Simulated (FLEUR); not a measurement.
# How the basis cutoff moves the magnetism of MnSe, part 3 of 3

Two starts of MnSe are run at each rung of the basis cutoff. Which rung is enough?

FLEUR MaX-R8.1; PBE with U = 3.2 eV on Mn d; all-electron FLAPW, Dirac cores, scalar-relativistic bands.

So far, largest spin moment in the muffin-tin sphere (μB): step 2 (rung 1 (Kmax 2.16 1/bohr), start ferro +) 3.99; step 8 (rung 4 (Kmax 3.78 1/bohr), start ferro +) 4.56; step 9 (rung 4 (Kmax 3.78 1/bohr), start antiferro q=(0,0,1/2) +-) 4.49; step 10 (rung 5 (Kmax 4.32 1/bohr), start ferro +) 4.56; step 11 (rung 5 (Kmax 4.32 1/bohr), start antiferro q=(0,0,1/2) +-) 4.49.

The database entry behind the starting cell is an old determination (1938), so it need not match the best structure at ambient conditions.

## (12) Another try

A slip in the input shows what the program catches and what it lets pass.

The input, inp.xml:

```
<?xml version="1.0" encoding="UTF-8" standalone="no"?>
<fleurInput fleurInputVersion="0.39">
   <comment>
      MnSe
   </comment>
   <calculationSetup>
      <cutoffs Kmax="3.6" Gmax="10.8" GmaxXC="10.8" numbands="0"/>
      <scfLoop itmax="50" minDistance="0.0001" maxIterBroyd="15" imix="Anderson" alpha="0.05" precondParam="0.0" spinf="2.0" sdNocoIR="T"/>
      <coreElectrons ctail="T" frcor="F" kcrel="0" coretail_lmax="0"/>
      <xcFunctional name="pbe" relativisticCorrections="F"/>
      <magnetism jspins="2"/>
      <soc l_soc="F" theta="0.0" phi="0.0" spav="F"/>
      <expertModes spex="0" secvar="F"/>
      <geometryOptimization l_f="F" forcealpha="1.0" forcemix="BFGS" epsdisp="0.00001" epsforce="0.00001"/>
      <ldaU l_linMix="F" mixParam="0.05" spinf="1.0"/>
   </calculationSetup>
   <cell>
      <bzIntegration valenceElectrons="31.0" mode="hist" fermiSmearingEnergy="0.00183747">
         <kPointListSelection listName="default-1"/>
         <xi:include xmlns:xi="http://www.w3.org/2001/XInclude" href="kpts.xml"> </xi:include>
      </bzIntegration>
      <xi:include xmlns:xi="http://www.w3.org/2001/XInclude" href="sym.xml"> </xi:include>
      <bulkLattice scale="1.0">
         <bravaisMatrix>
            <row-1>    0.0000000000000000     5.4991030225859996     5.4991030225859996</row-1>
            <row-2>    5.4991030225859996     0.0000000000000000     5.4991030225859996</row-2>
            <row-3>    5.4991030225859996     5.4991030225859996     0.0000000000000000</row-3>
         </bravaisMatrix>
      </bulkLattice>
   </cell>
   <atomSpecies>
      <species name="Manganese 4.500" element="Mn" atomicNumber="25">
         <mtSphere radius="3.40" gridPoints="767" logIncrement="0.016"/>
         <atomicCutoffs lmax="8" lnonsphr="6"/>
         <electronConfig flipSpins="F">
            <coreConfig>(1s1/2) (2s1/2) (2p1/2) (2p3/2)</coreConfig>
            <valenceConfig>(3s1/2) (3p1/2) (3p3/2) (4s1/2) (3d3/2) (3d5/2)</valenceConfig>
            <stateOccupation state="(3d3/2)" spinUp="1.75" spinDown="0.25"/>
            <stateOccupation state="(3d5/2)" spinUp="3.0" spinDown="0.0"/>
         </electronConfig>
         <energyParameters s="4" p="4" d="3" f="4"/>
         <ldaU l="2" U="3.2" J="0.0" l_amf="F"/>
         <lo type="SCLO" l="0" n="3" eDeriv="0"/>
         <lo type="SCLO" l="1" n="3" eDeriv="0"/>
      </species>
      <species name="Selenium (Se)" element="Se" atomicNumber="34">
         <mtSphere radius="3.40" gridPoints="767" logIncrement="0.016"/>
         <atomicCutoffs lmax="8" lnonsphr="6"/>
         <electronConfig flipSpins="F">
            <coreConfig>(1s1/2) (2s1/2) (2p1/2) (2p3/2) (3s1/2) (3p1/2) (3p3/2)</coreConfig>
            <valenceConfig>(4s1/2) (3d3/2) (3d5/2) (4p1/2) (4p3/2)</valenceConfig>
            <stateOccupation state="(4p1/2)" spinUp="0.666667" spinDown="0.666667"/>
            <stateOccupation state="(4p3/2)" spinUp="1.333333" spinDown="1.333333"/>
         </electronConfig>
         <energyParameters s="4" p="4" d="3" f="4"/>
      </species>
   </atomSpecies>
   <atomGroups>
      <atomGroup species="Manganese 4.500">
         <relPos label="                   1">.0000000000 .0000000000 .0000000000</relPos>
         <force calculate="T" relaxXYZ="TTT"/>
      </atomGroup>
      <atomGroup species="Selenium (Se)">
         <relPos label="                   2">1.000/4.000 1.000/4.000 1.000/4.000</relPos>
         <force calculate="T" relaxXYZ="TTT"/>
      </atomGroup>
   </atomGroups>
   <output dos="F" band="F" slice="F">
      <bandDOS minEnergy="-.5*Htr" maxEnergy="0.5*Htr" sigma="0.015" storeEVData="T"/>
      <plotting iplot="0" polar="F">
         <plot TwoD="T" vec1="  1.0  0.0  0.0" vec2="  0.0  1.0  0.0" vec3="  0.0  0.0  1.0" zero="  0.0  0.0  0.0" file="plot"/>
      </plotting>
      <moessbauerParams electricFieldGradient="F" isomerShift="F" coreHyperfine="F" valenceHyperfine="F"/>
   </output>
</fleurInput>
```

The input, crystal.txt:

```
MnSe
&input film=F cartesian=F /
0.00000000000  2.91000000000  2.91000000000
2.91000000000  0.00000000000  2.91000000000
2.91000000000  2.91000000000  0.00000000000
1.8897261246
1.0 1.0 1.0

2
25 0.00000000000  0.00000000000  0.00000000000 : 4.500
34 0.25000000000  0.25000000000  0.25000000000

&kpt div1=6 div2=6 div3=6 gamma=T /
```

Run with:

```console
OMP_NUM_THREADS=1 inpgen -f crystal.txt > inpgen.log  # inp.xml is then edited as shown
OMP_NUM_THREADS=1 mpirun -n 4 fleur_MPI > fleur.log
```

Elapsed: 2.7 s, on 4 MPI ranks of Arm Neoverse N1, shared host; peak memory 0.1 GiB.

The program refused the input before any cycle.

The program's message: “Overlapping MT-radii of two neighbours detected.”

The fault in the input: spheres that overlap.

Muffin-tin spheres may not overlap; the radii must fit the shortest distances.

## (13) The rungs together

Ladder, by row:

```
rung  Kmax (1/bohr)  state from the first start  state from the second start  second less first (meV a seeded atom)  moment, first (μB)  moment, second (μB)  CPU time (s), all starts
   1           2.16               ferromagnetic            antiferromagnetic                                 -135.4               3.987                3.833                     174.9
   2            2.7               ferromagnetic            antiferromagnetic                                 -72.28               4.479                4.401                     212.1
   3           3.24               ferromagnetic            antiferromagnetic                                 -71.34               4.554                4.484                     429.6
   4           3.78               ferromagnetic            antiferromagnetic                                 -70.65               4.563                4.493                     825.1
   5           4.32               ferromagnetic            antiferromagnetic                                 -71.58               4.563                4.493                      2228
```

## (14) What came out

| Property | Result |
| --- | --- |
| range of the moment in the table, second start | 3.83 to 4.49 μB |
| range of CPU time | 2.9 min to 37 min |
| range of the energy difference | -135 to -70.7 meV a seeded atom |
| first rung from which all stay within 3.6 meV of the last, moments within 0.06 μB | 3 |

In words: From rung 3 on the result stays within 0.93 meV of the last rung, inside the margin of 3.6 meV (5 % of the last value, 2 meV at least; moments within 0.06 μB), at 19 % of the last rung's cost. The second start ends lower on every rung, so the sign of the difference is steady; whether functional and cell give the true order is another matter. Differences are of free energies, so a wide smearing enters them.

[Logs and program files are shortened in this print: banners, set-up blocks, solver, clock and traceback lines can be left out without a mark of their own.]

[Logs are printed without paths, hosts, clocks, repeated set-up lines and the standing remarks that a program may print on its own settings, such as how far it seeks lower states.]

[Hosts, paths, dates, database ids (printed as entryN), source tags and the programs' standing remarks are cut or masked in the printed files.]

[Where a cell is said to come from a database of computed structures, the database is the Materials Project.]
